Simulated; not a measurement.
# Angle-resolved view of the (001) face of hcp Y (4-atom slab), part 3 of 3

How far below the vacuum do the levels of the (001) face of hcp Y (4-atom slab) lie, and where along the normal do they sit?

DFT, PBEsol, plane-wave PAW, scalar-relativistic; PAW set soft_1.

So far. Step 2 (The crystal that the slab is cut from): At -2.0 GPa the cell is away from the equilibrium volume of this level: left free, it would shrink. Step 4 (Layer-resolved bands, DOS and potential): The largest force component on a free atom is 0.023 eV/Å, so the atoms are at rest for these settings too. At the Fermi level the DOS is 10.45 states/eV a cell, and on the broadened curves Y 4d holds 86 % of the total there.

### Step 6. Z+1 stand-in on atom 5

System of this step: Y15Zr. The cell holds 16 atoms: 15 Y and 1 Zr. Cell: a = 7.295 Å, b = 7.295 Å, c = 24.596 Å, α = 90.0°, β = 90.0°, γ = 120.0°. It derives from Y. Regions: L1, 4 atoms (4 Y); L2, 4 atoms (1 Zr and 3 Y); L3, 4 atoms (4 Y); rest, 4 atoms (4 Y). Vacuum lies along c.

The same swap on atom 5.

File input.yaml:

```yaml
crystal:
  lattice:
    - [7.2948, 0.0, 0.0]
    - [-3.6474, 6.3174821156, 0.0]
    - [0.0, 0.0, 24.5959]
  atoms:
    - { symbol: "Y", position: [0.1666666667, 0.3333333333, 0.668014191] }
    - { symbol: "Y", position: [0.1666666667, 0.8333333333, 0.668014191] }
    - { symbol: "Y", position: [0.6666666667, 0.3333333333, 0.668014191] }
    - { symbol: "Y", position: [0.6666666667, 0.8333333333, 0.668014191] }
    - { symbol: Zr, position: [0.3333333333, 0.1666666667, 0.558247513] }
    - { symbol: "Y", position: [0.3333333333, 0.6666666667, 0.558247513] }
    - { symbol: "Y", position: [0.8333333333, 0.1666666667, 0.558247513] }
    - { symbol: "Y", position: [0.8333333333, 0.6666666667, 0.558247513] }
    - { symbol: "Y", position: [0.1666666667, 0.3333333333, 0.441752487] }
    - { symbol: "Y", position: [0.1666666667, 0.8333333333, 0.441752487] }
    - { symbol: "Y", position: [0.6666666667, 0.3333333333, 0.441752487] }
    - { symbol: "Y", position: [0.6666666667, 0.8333333333, 0.441752487] }
    - { symbol: "Y", position: [0.3333333333, 0.1666666667, 0.331985809] }
    - { symbol: "Y", position: [0.3333333333, 0.6666666667, 0.331985809] }
    - { symbol: "Y", position: [0.8333333333, 0.1666666667, 0.331985809] }
    - { symbol: "Y", position: [0.8333333333, 0.6666666667, 0.331985809] }
kpoints:
  mp_grid: { grid: [6, 6, 1] }
scf:
  occupations: { method: fermi_dirac, width: 0.05 }
  n_extra_bands: 10
hamiltonian:
  xc: pbesol
  pseudopotentials: { kind: paw, paw: { folder: soft_1 }, xc_functional: pbe }
output:
  forces: true
  write_potential: true
  volumetric_format: []
efield:
  axis: 3
  dipole_correction: true
```

Command:

```sh
$ dft run input.yaml --threads 4 --pin off --max-ram 14336MiB --backend cpu --events-out ev --progress --plain --runs-dir out
```

Numbers of over 12 decimals in the logs are rounded to 6 here.

The program printed:

```text
[...]
Crystal: 16 atoms, lattice volume = 1133.496 Å³
Basis set: ecut = 420 eV, 22139 PW (Γ), exchange–correlation on 100×100×360 points (8 copies of the dense FFT grid, shifted against one another)
Bands: 99, of which v1, the nominal top of the filled ones, is band 89 counted from 1 (88 counted from 0)
Symmetry: 6 space group operations
[...]
k-point 0: bands = [... 85 lower, 2.4022, 2.5568, 2.5627, 2.5627, 2.7781, 2.7909, 3.1695, 3.1696, ... 6 higher]
  k-point 1: bands = [... 85 lower, 2.4428, 2.5363, 2.5467, 2.5571, 2.7778, 2.8113, 3.1061, 3.1349, ... 6 higher]
  k-point 2: bands = [... 85 lower, 2.4561, 2.5775, 2.5809, 2.5969, 2.7065, 2.8221, 2.8890, 2.9046, ... 6 higher]
  k-point 6: bands = [... 85 lower, 2.4634, 2.4814, 2.4985, 2.5546, 2.6568, 2.6745, 2.7298, 2.8581, ... 6 higher]
[key lines of the parts left out:]
SCF converged after 13 iterations
Free energy (F): -61048.313467 eV
Fermi energy:    2.630056 eV
Dipole field:    D = -0.001980 V/Å  (p = -0.012405 e·Å, saw-weighted, corrected)
Work function:   Φ+ = 3.3380 eV   Φ− = 3.2893 eV
```

It took 69 s on 4 threads of Intel Xeon at 2.50GHz (Skylake/Cascade Lake), shared host; peak memory 2.6 GiB.

This step gave:

* free energy: -61048.3135 eV
* energy at zero smearing: -61048.1524 eV
* smearing term TS: 0.3221 eV
* Fermi energy: 2.630 eV

### Step 7. Z+1 stand-in on atom 9

System of this step: Y15Zr. The cell holds 16 atoms: 15 Y and 1 Zr. Cell: a = 7.295 Å, b = 7.295 Å, c = 24.596 Å, α = 90.0°, β = 90.0°, γ = 120.0°. It derives from Y. Regions: L1, 4 atoms (4 Y); L2, 4 atoms (4 Y); L3, 4 atoms (1 Zr and 3 Y); rest, 4 atoms (4 Y). Vacuum lies along c.

The same swap on atom 9.

input.yaml: that of step 6 with these lines changed.

```diff
@@ -10,3 +10,3 @@
     - { symbol: "Y", position: [0.6666666667, 0.8333333333, 0.668014191] }
-    - { symbol: Zr, position: [0.3333333333, 0.1666666667, 0.558247513] }
+    - { symbol: "Y", position: [0.3333333333, 0.1666666667, 0.558247513] }
     - { symbol: "Y", position: [0.3333333333, 0.6666666667, 0.558247513] }
@@ -14,3 +14,3 @@
     - { symbol: "Y", position: [0.8333333333, 0.6666666667, 0.558247513] }
-    - { symbol: "Y", position: [0.1666666667, 0.3333333333, 0.441752487] }
+    - { symbol: Zr, position: [0.1666666667, 0.3333333333, 0.441752487] }
     - { symbol: "Y", position: [0.1666666667, 0.8333333333, 0.441752487] }
```

The program printed:

```text
[...]
Crystal: 16 atoms, lattice volume = 1133.496 Å³
Basis set: ecut = 420 eV, 22139 PW (Γ), exchange–correlation on 100×100×360 points (8 copies of the dense FFT grid, shifted against one another)
Bands: 99, of which v1, the nominal top of the filled ones, is band 89 counted from 1 (88 counted from 0)
Symmetry: 6 space group operations
[...]
k-point 0: bands = [... 85 lower, 2.4022, 2.5568, 2.5627, 2.5627, 2.7781, 2.7909, 3.1695, 3.1696, ... 6 higher]
  k-point 1: bands = [... 85 lower, 2.4428, 2.5363, 2.5467, 2.5571, 2.7778, 2.8112, 3.1061, 3.1349, ... 6 higher]
  k-point 2: bands = [... 85 lower, 2.4561, 2.5775, 2.5809, 2.5969, 2.7065, 2.8221, 2.8890, 2.9046, ... 6 higher]
  k-point 6: bands = [... 85 lower, 2.4633, 2.4814, 2.4985, 2.5546, 2.6568, 2.6745, 2.7298, 2.8581, ... 6 higher]
[key lines of the parts left out:]
SCF converged after 14 iterations
Free energy (F): -61048.313467 eV
Fermi energy:    2.630039 eV
Dipole field:    D = 0.001989 V/Å  (p = 0.012461 e·Å, saw-weighted, corrected)
Work function:   Φ+ = 3.2889 eV   Φ− = 3.3378 eV
```

It took 76 s on 4 threads; peak memory 2.6 GiB.

This step gave:

* smearing term TS: 0.3220 eV

### Step 8. Z+1 stand-in on atom 13

System of this step: Y15Zr. The cell holds 16 atoms: 15 Y and 1 Zr. Its edges and angles: a = 7.295 Å, b = 7.295 Å, c = 24.596 Å, α = 90.0°, β = 90.0°, γ = 120.0°. It derives from Y. Regions: L1, 4 atoms (4 Y); L2, 4 atoms (4 Y); L3, 4 atoms (4 Y); rest, 4 atoms (1 Zr and 3 Y). Vacuum lies along c.

The same swap on atom 13.

input.yaml: that of step 7 with these lines changed.

```diff
@@ -14,3 +14,3 @@
     - { symbol: "Y", position: [0.8333333333, 0.6666666667, 0.558247513] }
-    - { symbol: Zr, position: [0.1666666667, 0.3333333333, 0.441752487] }
+    - { symbol: "Y", position: [0.1666666667, 0.3333333333, 0.441752487] }
     - { symbol: "Y", position: [0.1666666667, 0.8333333333, 0.441752487] }
@@ -18,3 +18,3 @@
     - { symbol: "Y", position: [0.6666666667, 0.8333333333, 0.441752487] }
-    - { symbol: "Y", position: [0.3333333333, 0.1666666667, 0.331985809] }
+    - { symbol: Zr, position: [0.3333333333, 0.1666666667, 0.331985809] }
     - { symbol: "Y", position: [0.3333333333, 0.6666666667, 0.331985809] }
```

The program printed:

```text
[...]
Crystal: 16 atoms, lattice volume = 1133.496 Å³
Basis set: ecut = 420 eV, 22139 PW (Γ), exchange–correlation on 100×100×360 points (8 copies of the dense FFT grid, shifted against one another)
Bands: 99, of which v1, the nominal top of the filled ones, is band 89 counted from 1 (88 counted from 0)
Symmetry: 6 space group operations
[...]
k-point 0: bands = [... 85 lower, 2.3692, 2.5722, 2.5735, 2.5735, 2.7575, 2.7755, 3.0978, 3.0978, ... 6 higher]
  k-point 1: bands = [... 85 lower, 2.4146, 2.5346, 2.5567, 2.5610, 2.7653, 2.7845, 3.0468, 3.0484, ... 6 higher]
  k-point 2: bands = [... 85 lower, 2.4457, 2.5389, 2.5422, 2.5632, 2.6945, 2.7859, 2.8229, 2.8630, ... 6 higher]
  k-point 6: bands = [... 85 lower, 2.4299, 2.4658, 2.4875, 2.5244, 2.6542, 2.6542, 2.6736, 2.7354, ... 6 higher]
[key lines of the parts left out:]
SCF converged after 14 iterations
Free energy (F): -61047.814269 eV
Fermi energy:    2.603102 eV
Dipole field:    D = 0.005544 V/Å  (p = 0.034725 e·Å, saw-weighted, corrected)
Work function:   Φ+ = 3.2880 eV   Φ− = 3.4244 eV
```

Wall time 77 s (4 threads); peak memory 2.6 GiB.

This step gave:

```
free energy             : -61047.8143 eV
energy at zero smearing : -61047.6405 eV
smearing term TS        : 0.3476 eV
Fermi energy            : 2.603 eV
```

### Step 9. Shifts from the Z+1 runs

An atom with a screened core hole acts like the next element, so the difference of two such total energies is the shift between the two sites; positive is more bound. Shifts count from the last listed atom of each element.

| atom | region | replaced by | shell meant | free energy (eV) | shift (eV) |
| --- | --- | --- | --- | --- | --- |
| Y1 | layer 1 | Zr | 3d | -61047.814 | +0.00 |
| Y5 | layer 2 | Zr | 3d | -61048.313 | -0.50 |
| Y9 | layer 3 | Zr | 3d | -61048.313 | -0.50 |
| Y13 | other layers | Zr | 3d | -61047.814 | +0.00 |

The stand-in's nearest image is 7.3 Å away. The method gives no absolute levels and the same shift for every shell of an atom. Sites with equal energies can be equivalent by symmetry.

### Step 10. What came out

- work function: 3.30 eV
- Y 4d centre of the filled part above −10 eV, from the plotted curve, layer 1: -0.83 eV
- Y 4d centre of the filled part above −10 eV, from the plotted curve, layer 3: -0.91 eV
- Y core shifts among the listed atoms, from the last listed one: -0.50 to +0.00 eV

In words: The Fermi level of the (001) face of hcp Y (4-atom slab) lies 3.30 eV below the vacuum. Core shifts by the Z+1 route: Y -0.50 to +0.00 eV. Among the sites run, the most bound Y 3d level is that of Y1 (layer 1), tied with Y13, bonded to 9 Y; the least bound, 0.50 eV shallower, that of Y9 (layer 3), tied with Y5, bonded to 12 Y. At 21.2 eV the valence spectrum has its highest listed peak within 10.8 eV at 0.2 eV (Y 4d). At 1486.7 eV the valence spectrum has its highest listed peak within 13 eV at 0.1 eV (Y 4d), and the deeper Y 4p line at 22.6 eV is higher still (without the spin–orbit splitting that a measurement shows). The shell named is the one with most of the intensity, cross sections included, not always the one with most states there. Small or evenly spaced maxima in the DOS and spectra can be ripples of the k-mesh or the slab's few quantum-well levels. The slab's own atoms span 8.3 Å, so bulk bands appear as a few quantum-well levels, and states of the two faces can mix.

[Logs are printed without paths, hosts, clocks, repeated set-up lines and the standing remarks that a program may print on its own settings, such as how far it seeks lower states.]

[Hosts, paths, dates, database ids (printed as entryN), source tags and the programs' standing remarks are cut or masked in the printed files.]

[Maps of the electrostatic potential energy from the program leave out the sawtooth potential of an applied field or a dipole correction, so their vacuum need not be flat; work functions include it.]
